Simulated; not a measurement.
## NaCl (Fm-3m): phonons and vibrational spectra

Symmetry: Fm-3m, No. 225, cubic system. The conventional cell has a = 5.602 Å, b = 5.602 Å, c = 5.602 Å, α = 90.00°, β = 90.00°, γ = 90.00°. Nearest to Na lie 6 Cl at 2.80 Å. Nearest to Cl lie 6 Na at 2.80 Å. Farther neighbours and most contacts between anions are not listed.

| Item | Value |
| --- | --- |
| method | DFT PBEsol, scalar-relativistic, plane waves, PAW |
| program | unnamed code |
| settings of one run | cutoff 420 eV, 8×8×8 k-mesh, 4×4×4 q-mesh, fixed occupations |
| cost | 1 run, 2.9 min in all on 4 threads of Arm Neoverse V2, shared host (the runs of this entry) |
| notes | The database entry behind the starting cell differs from later determinations by our own check (an axis about 0.4 % short against later determinations). With the macroscopic field of the longitudinal modes the top of the zone-centre spectrum lies at 255 cm⁻¹, against 166 cm⁻¹ without it. These are harmonic frequencies at zero temperature: anharmonic shifts, linewidths and thermal expansion are left out. |
| space group (within 0.01 Å) | Fm-3m |
| volume per atom | 22.0 Å³ |
| gap on the k-mesh | 5.01 eV |
| highest optical mode at the zone centre (no LO-TO term) | 166 cm⁻¹ |
| top of the zone-centre spectrum with the field | 255 cm⁻¹ |
| lowest optical zone-centre mode | 166 cm⁻¹ |
| mean high-frequency dielectric constant | 2.57 |
| mean static dielectric constant | 6.02 |
| largest Born charge (third of the trace) | 1.09 e |
| lowest mode on the q mesh (acoustic modes at Γ apart) | 60.0 cm⁻¹ |
| highest frequency on the path or at a solved wavevector | 255 cm⁻¹ |
| zero-point energy per atom | 26.5 meV |
| heat capacity at 300 K | 23.9 J/(mol atoms K) |
| vibrational entropy at 300 K | 36.3 J/(mol atoms K) |
| Debye temperature (second moment) | 276 K |
| imaginary modes on the 4×4×4 q mesh | none |

The structure is a minimum as far as tested: no mode is imaginary at the 8 irreducible wavevectors of the 4×4×4 mesh, and the softest away from the acoustic zeros lies at 60 cm⁻¹. Without the field, the optical modes at Γ form one degenerate level at 166 cm⁻¹.

[Hosts, paths, dates, database ids (printed as entryN), source tags and the programs' standing remarks are cut or masked in the printed files.]
